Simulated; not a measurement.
# KCrO2: which magnetic order is lowest

Wanted: the moments of KCrO2 and the energy of each order that was tried.

Main program and level: unnamed code; LDA with U = 3.5 eV on Cr d; plane-wave spin-polarised DFT, collinear, default PAW files, self-consistent single point.

This is a report of a sequence of runs, with most program output left out.

In doubt: couplings from runs with rigid moments are approximate, which bears on exchange couplings and what follows from them.

### 1. The structure

The structure is trigonal, space group R-3m (No. 166). The conventional cell has a = 3.044 Å, b = 3.044 Å, c = 17.892 Å, α = 90.00°, β = 90.00°, γ = 120.00°. Nearest to K lie 6 O at 2.63 Å. Nearest to Cr lie 6 O at 2.04 Å. Nearest to O lie 3 Cr at 2.04 Å and 3 K at 2.63 Å. Farther neighbours and most contacts between anions are not listed.

Structure file:

```cif
data_structure
_symmetry_space_group_name_H-M 'R-3m:H'
_symmetry_Int_Tables_number 166
_cell_length_a 3.0443
_cell_length_b 3.0443
_cell_length_c 17.8922
_cell_angle_alpha 90.000
_cell_angle_beta 90.000
_cell_angle_gamma 120.000
_cell_volume 143.60
loop_
_atom_site_label
_atom_site_type_symbol
_atom_site_symmetry_multiplicity
_atom_site_Wyckoff_symbol
_atom_site_fract_x
_atom_site_fract_y
_atom_site_fract_z
_atom_site_occupancy
K1 K 3 a 0.00000 0.00000 0.00000 1
Cr1 Cr 3 b 0.66667 0.33333 0.83333 1
O1 O 6 c 0.33333 0.66667 0.89077 1
```

### 2. Start 1: ferro +

A self-consistent run from these starting moments shows which magnetic state they lead to.

All moments start parallel, the simplest order.

Input file input.yaml:

```yaml
crystal:
  lattice:
    - [1.522125, 0.8787992785, 5.9640666667]
    - [-1.522125, 0.8787992785, 5.9640666667]
    - [0.0, -1.757598557, 5.9640666667]
  atoms:
    - { symbol: K, position: [0.0, 0.0, 0.0] }
    - { symbol: Cr, position: [0.5, 0.5, 0.5], spin: 3.0 }
    - { symbol: O, position: [0.2241, 0.2241, 0.2241] }
    - { symbol: O, position: [0.7759, 0.7759, 0.7759] }
magnetization:
  spin_polarized: true
kpoints:
  mp_grid: { grid: [10, 10, 10] }
hamiltonian:
  xc: lda
  hubbard: { sites: [{ species: Cr, l: d, u_eff: 3.5 }] }
scf:
  occupations: { method: fermi_dirac, width: 0.1 }
checkpoint:
  write: ground.run
  compress: false
  write_wavefunctions: false
  write_every: 100000
```

Command:

```bash
> dft run input.yaml --threads 2 --pin off --max-ram 5120MiB --backend cpu --events-out ev --progress --plain --runs-dir out
```

The job ended after 11 s (2 threads of Arm Neoverse V2, shared host; peak memory 0.5 GiB; 21 s of CPU time).

Site moment by atom:

```
atom  site moment (μB)
  K1              0.00
 Cr2              2.53
  O3             -0.04
  O4             -0.04
```

The run ends ferromagnetic, with moments up to 2.53 μB.

### 3. Run 2 (antiferro q=(0,1/2,1/2) +−)

Wavevectors q are in fractions of the reciprocal vectors of the first cell as typed.

Now an order with opposed moments, at the same cutoff and smearing.

The shells start from the occupation matrices of the lowest run so far, in the hope that the orders share one orbital state.

The cell is doubled to 8 atoms to hold this order.

Input file input.yaml:

```yaml
crystal:
  lattice:
    - [1.522125, 0.8787992785, 5.9640666667]
    - [-3.04425, 1.757598557, 11.9281333334]
    - [-1.522125, -0.8787992785, 11.9281333334]
  atoms:
    - { symbol: K, position: [0.0, 0.0, 0.0] }
    - { symbol: K, position: [0.0, 0.5, 0.0] }
    - { symbol: Cr, position: [0.5, 0.0, 0.5], spin: 3.0 }
    - { symbol: Cr, position: [0.5, 0.5, 0.5], spin: -3.0 }
    - { symbol: O, position: [0.2241, 0.0, 0.2241] }
    - { symbol: O, position: [0.2241, 0.5, 0.2241] }
    - { symbol: O, position: [0.7759, 0.0, 0.7759] }
    - { symbol: O, position: [0.7759, 0.5, 0.7759] }
magnetization:
  spin_polarized: true
kpoints:
  mp_grid: { grid: [10, 5, 10] }
hamiltonian:
  xc: lda
  hubbard:
    occupation_matrices:
      a1_more:
        matrix:
          - [0.9895, 0.0, 0.0, 0.0, 0.0]
          - [0.0, 0.6065, 0.0, 0.0, 0.3097]
          - [0.0, 0.0, 0.6065, 0.3097, 0.0]
          - [0.0, 0.0, 0.3097, 0.739, 0.0]
          - [0.0, 0.3097, 0.0, 0.0, 0.739]
      a1_less:
        matrix:
          - [0.0797, 0.0, 0.0, 0.0, 0.0]
          - [0.0, 0.1654, 0.0, 0.0, -0.0697]
          - [0.0, 0.0, 0.1654, -0.0697, 0.0]
          - [0.0, 0.0, -0.0697, 0.1436, 0.0]
          - [0.0, -0.0697, 0.0, 0.0, 0.1436]
    sites:
      - { site: 2, l: d, u_eff: 3.5, starting_ns: [{ spin: up, occupation_matrix: a1_more }, { spin: down, occupation_matrix: a1_less }] }
      - { site: 3, l: d, u_eff: 3.5, starting_ns: [{ spin: up, occupation_matrix: a1_less }, { spin: down, occupation_matrix: a1_more }] }
scf:
  occupations: { method: fermi_dirac, width: 0.1 }
  lower_state_search: "off"
checkpoint:
  write: ground.run
  compress: false
  write_wavefunctions: false
  write_every: 100000
```

It took 27 s on 2 threads; peak memory 1.2 GiB; 51 s of CPU time.

Site moment by atom:

```
atom  site moment (μB)
  K1              0.00
  K2              0.00
 Cr3              2.49
 Cr4             -2.49
  O5              0.01
  O6             -0.01
  O7              0.01
  O8             -0.01
```

The run ends antiferromagnetic, with moments up to 2.49 μB, 2.72 meV an atom above the first run in free energy.

### 4. Order 3, typed as antiferro q=(0,0,1/2) +−

To compare like with like, the orbital state of the lowest run so far is carried over.

This order needs a doubled cell of 8 atoms.

This run holds the same structure in another cell (b 12.435 → 6.218 Å, c 12.057 → 12.435 Å, α 14.2 → 28.3°, β 24.8 → 28.3°).

input.yaml, the sections that differ from step 3:

```yaml
crystal:
  lattice:
    - [1.522125, 0.8787992785, 5.9640666667]
    - [-1.522125, 0.8787992785, 5.9640666667]
    - [0.0, -3.515197114, 11.9281333334]
  atoms:
    - { symbol: K, position: [0.0, 0.0, 0.0] }
    - { symbol: K, position: [0.0, 0.0, 0.5] }
    - { symbol: Cr, position: [0.5, 0.5, 0.25], spin: 3.0 }
    - { symbol: Cr, position: [0.5, 0.5, 0.75], spin: -3.0 }
    - { symbol: O, position: [0.2241, 0.2241, 0.11205] }
    - { symbol: O, position: [0.2241, 0.2241, 0.61205] }
    - { symbol: O, position: [0.7759, 0.7759, 0.38795] }
    - { symbol: O, position: [0.7759, 0.7759, 0.88795] }
kpoints:
  mp_grid: { grid: [10, 10, 5] }
# magnetization, hamiltonian, scf, checkpoint: as in step 3
```

Wall time 24 s (2 threads); peak memory 1.1 GiB.

Site moment by atom:

```
atom  site moment (μB)
  K1              0.00
  K2              0.00
 Cr3              2.49
 Cr4             -2.49
  O5             -0.01
  O6              0.01
  O7             -0.01
  O8              0.01
```

The run ends antiferromagnetic, with moments up to 2.49 μB, 2.70 meV an atom above the first run in free energy.

### 5. Run 4 (antiferro q=(1/2,1/2,1/2) +−)

To compare like with like, the orbital state of the lowest run so far is carried over.

The cell is doubled to 8 atoms to hold this order.

This run holds the same structure in another cell (a 6.218 → 12.435 Å, b 6.218 → 12.057 Å, c 12.435 → 12.057 Å, α 28.3 → 14.5°, β 28.3 → 14.2°, γ 28.3 → 14.2°).

input.yaml, the sections that differ from step 4:

```yaml
crystal:
  lattice:
    - [3.04425, 1.757598557, 11.9281333334]
    - [0.0, 1.757598557, 11.9281333334]
    - [1.522125, -0.8787992785, 11.9281333334]
  atoms:
    - { symbol: K, position: [0.0, 0.0, 0.0] }
    - { symbol: K, position: [0.5, 0.0, 0.0] }
    - { symbol: Cr, position: [0.75, 0.5, 0.5], spin: 3.0 }
    - { symbol: Cr, position: [0.25, 0.5, 0.5], spin: -3.0 }
    - { symbol: O, position: [0.88795, 0.2241, 0.2241] }
    - { symbol: O, position: [0.38795, 0.2241, 0.2241] }
    - { symbol: O, position: [0.61205, 0.7759, 0.7759] }
    - { symbol: O, position: [0.11205, 0.7759, 0.7759] }
kpoints:
  mp_grid: { grid: [5, 10, 10] }
# magnetization, hamiltonian, scf, checkpoint: as in step 4
```

The job ended after 12 s (2 threads; peak memory 0.98 GiB).

The run ends antiferromagnetic, with moments up to 2.53 μB.

### 6. Run 5 (ferro +)

An open shell under U can end in several orbital states, so this order is run again from the occupation matrices of the lowest run so far.

Input file input.yaml:

```yaml
crystal:
  lattice:
    - [1.522125, 0.8787992785, 5.9640666667]
    - [-1.522125, 0.8787992785, 5.9640666667]
    - [0.0, -1.757598557, 5.9640666667]
  atoms:
    - { symbol: K, position: [0.0, 0.0, 0.0] }
    - { symbol: Cr, position: [0.5, 0.5, 0.5], spin: 3.0 }
    - { symbol: O, position: [0.2241, 0.2241, 0.2241] }
    - { symbol: O, position: [0.7759, 0.7759, 0.7759] }
magnetization:
  spin_polarized: true
kpoints:
  mp_grid: { grid: [10, 10, 10] }
hamiltonian:
  xc: lda
  hubbard:
    occupation_matrices:
      a1_more:
        matrix:
          - [0.9895, 0.0, 0.0, 0.0, 0.0]
          - [0.0, 0.6064, 0.0, 0.0, 0.3097]
          - [0.0, 0.0, 0.6064, 0.3097, 0.0]
          - [0.0, 0.0, 0.3097, 0.739, 0.0]
          - [0.0, 0.3097, 0.0, 0.0, 0.739]
      a1_less:
        matrix:
          - [0.0798, 0.0, 0.0, 0.0, 0.0]
          - [0.0, 0.1654, 0.0, 0.0, -0.0697]
          - [0.0, 0.0, 0.1654, -0.0697, 0.0]
          - [0.0, 0.0, -0.0697, 0.1436, 0.0]
          - [0.0, -0.0697, 0.0, 0.0, 0.1436]
    sites:
      - { site: 1, l: d, u_eff: 3.5, starting_ns: [{ spin: up, occupation_matrix: a1_more }, { spin: down, occupation_matrix: a1_less }] }
scf:
  occupations: { method: fermi_dirac, width: 0.1 }
  lower_state_search: "off"
checkpoint:
  write: ground.run
  compress: false
  write_wavefunctions: false
  write_every: 100000
```

It took 6.9 s on 2 threads; peak memory 0.49 GiB; 13 s of CPU time.

The run ends ferromagnetic, with moments up to 2.53 μB.

It ends on the same state as the earlier run of this order.

### 7. Run 6 (antiferro q=(0,0,1/2) +−)

An open shell under U can end in several orbital states, so this order is run again from the occupation matrices of the lowest run so far.

input.yaml, as its differences from that of step 6:

```diff
@@ -4,8 +4,12 @@
     - [-1.522125, 0.8787992785, 5.9640666667]
-    - [0.0, -1.757598557, 5.9640666667]
+    - [0.0, -3.515197114, 11.9281333334]
   atoms:
     - { symbol: K, position: [0.0, 0.0, 0.0] }
-    - { symbol: Cr, position: [0.5, 0.5, 0.5], spin: 3.0 }
-    - { symbol: O, position: [0.2241, 0.2241, 0.2241] }
-    - { symbol: O, position: [0.7759, 0.7759, 0.7759] }
+    - { symbol: K, position: [0.0, 0.0, 0.5] }
+    - { symbol: Cr, position: [0.5, 0.5, 0.25], spin: 3.0 }
+    - { symbol: Cr, position: [0.5, 0.5, 0.75], spin: -3.0 }
+    - { symbol: O, position: [0.2241, 0.2241, 0.11205] }
+    - { symbol: O, position: [0.2241, 0.2241, 0.61205] }
+    - { symbol: O, position: [0.7759, 0.7759, 0.38795] }
+    - { symbol: O, position: [0.7759, 0.7759, 0.88795] }
 magnetization:
@@ -13,3 +17,3 @@
 kpoints:
-  mp_grid: { grid: [10, 10, 10] }
+  mp_grid: { grid: [10, 10, 5] }
 hamiltonian:
@@ -33,3 +37,4 @@
     sites:
-      - { site: 1, l: d, u_eff: 3.5, starting_ns: [{ spin: up, occupation_matrix: a1_more }, { spin: down, occupation_matrix: a1_less }] }
+      - { site: 2, l: d, u_eff: 3.5, starting_ns: [{ spin: up, occupation_matrix: a1_more }, { spin: down, occupation_matrix: a1_less }] }
+      - { site: 3, l: d, u_eff: 3.5, starting_ns: [{ spin: up, occupation_matrix: a1_less }, { spin: down, occupation_matrix: a1_more }] }
 scf:
```

Run time: 23 s. Hardware: 2 threads; peak memory 1.1 GiB.

The run ends antiferromagnetic, with moments up to 2.49 μB, 2.70 meV an atom above the first run in free energy.

It ends on the same state as the earlier run of this order.

### 8. Order 7, typed as antiferro q=(0,1/2,1/2) +−

The same order again, its shells started from the orbital state of the lowest run.

input.yaml, the sections that differ from step 7:

```yaml
crystal:
  lattice:
    - [1.522125, 0.8787992785, 5.9640666667]
    - [-3.04425, 1.757598557, 11.9281333334]
    - [-1.522125, -0.8787992785, 11.9281333334]
  atoms:
    - { symbol: K, position: [0.0, 0.0, 0.0] }
    - { symbol: K, position: [0.0, 0.5, 0.0] }
    - { symbol: Cr, position: [0.5, 0.0, 0.5], spin: 3.0 }
    - { symbol: Cr, position: [0.5, 0.5, 0.5], spin: -3.0 }
    - { symbol: O, position: [0.2241, 0.0, 0.2241] }
    - { symbol: O, position: [0.2241, 0.5, 0.2241] }
    - { symbol: O, position: [0.7759, 0.0, 0.7759] }
    - { symbol: O, position: [0.7759, 0.5, 0.7759] }
kpoints:
  mp_grid: { grid: [10, 5, 10] }
# magnetization, hamiltonian, scf, checkpoint: as in step 7
```

Run time: 26 s. Hardware: 2 threads; peak memory 1.2 GiB.

The run ends antiferromagnetic, with moments up to 2.49 μB, 2.72 meV an atom above the first run in free energy.

It ends on the same state as the earlier run of this order.

### 9. Ranking

Lowest of the starts tried; no proof of the ground state. Ranking, by row:

```
                 typed order        final state  order kept  energy over the lowest (meV an atom)  energy (meV a magnetic atom)  largest moment (μB)  net moment (μB a cell)  atoms
antiferro q=(1/2,1/2,1/2) +-  antiferromagnetic         yes                                     0                             0                2.528                       0      8
                     ferro +      ferromagnetic         yes                                 0.049                         0.197                2.528                       3      4
    antiferro q=(0,0,1/2) +-  antiferromagnetic         yes                                 2.752                         11.01                2.487                       0      8
  antiferro q=(0,1/2,1/2) +-  antiferromagnetic         yes                                 2.772                         11.09                2.487                       0      8
```

### 10. Check by the couplings

Couplings from a run on the lowest state (rigid moments), the nearest shells, then any above a tenth of the largest J:

```
 pair  distance (Å)  mean J (meV)  range within the shell (meV)
Cr–Cr          3.04          1.70                             0
Cr–Cr          5.27      -0.00363                             0
Cr–Cr          6.09        -0.305                             0
Cr–Cr          6.22      -0.00583                             0
Cr–Cr          6.92      -0.00749                             0
Cr–Cr          7.56      -0.00216                             0
Cr–Cr          8.05       0.00311                             0
Cr–Cr          8.70        2.7e-4                             0
```

With E = −Σ J e·e over ordered pairs, summed pair by pair out to 11.05 Å, the orders cost (meV a magnetic atom):

```
                 typed order  self-consistent  from the couplings
antiferro q=(1/2,1/2,1/2) +-              0.0                 0.0
                     ferro +              0.2                 0.3
    antiferro q=(0,0,1/2) +-             11.0                13.6
  antiferro q=(0,1/2,1/2) +-             11.1                13.7
```

### 11. Results

```
lowest state found                : antiferromagnetic (typed antiferro q=(1/2,1/2,1/2) +−)
largest site moment in that state : 2.53 μB
net moment a cell in that state   : 0 μB
next state                        : ferromagnetic, 0.197 meV a magnetic atom higher
```

**Reading.** Of the runs that finished, the antiferromagnetic state from the start «antiferro q=(1/2,1/2,1/2) +−» lies lowest, with moments up to 2.53 μB, 0.20 meV a magnetic atom below the next, a ferromagnetic state. The two lowest states lie so close that the mesh, the functional or spin–orbit coupling could swap them. The moments on Cr change by no more than 2 % between the orders, so they keep their size. The couplings rank the orders as the self-consistent runs do; the largest miss is 2.64 meV, on an order at 11.1 meV.

**Limits.** Only 4 distinct collinear end states were compared; further patterns, canted and longer-period orders are not in the ranking. The cell is a database entry; whether it is the phase that this substance takes at low temperature was not checked, so the results belong to this structure alone. The program's own search for lower states was off in the run that this rests on.

[Logs and program files are shortened in this print: banners, set-up blocks, solver, clock and traceback lines can be left out without a mark of their own.]

[Logs are printed without paths, hosts, clocks, repeated set-up lines and the standing remarks that a program may print on its own settings, such as how far it seeks lower states.]

[Hosts, paths, dates, database ids (printed as entryN), source tags and the programs' standing remarks are cut or masked in the printed files.]

[Where a cell is said to come from a database of computed structures, the database is the Materials Project.]
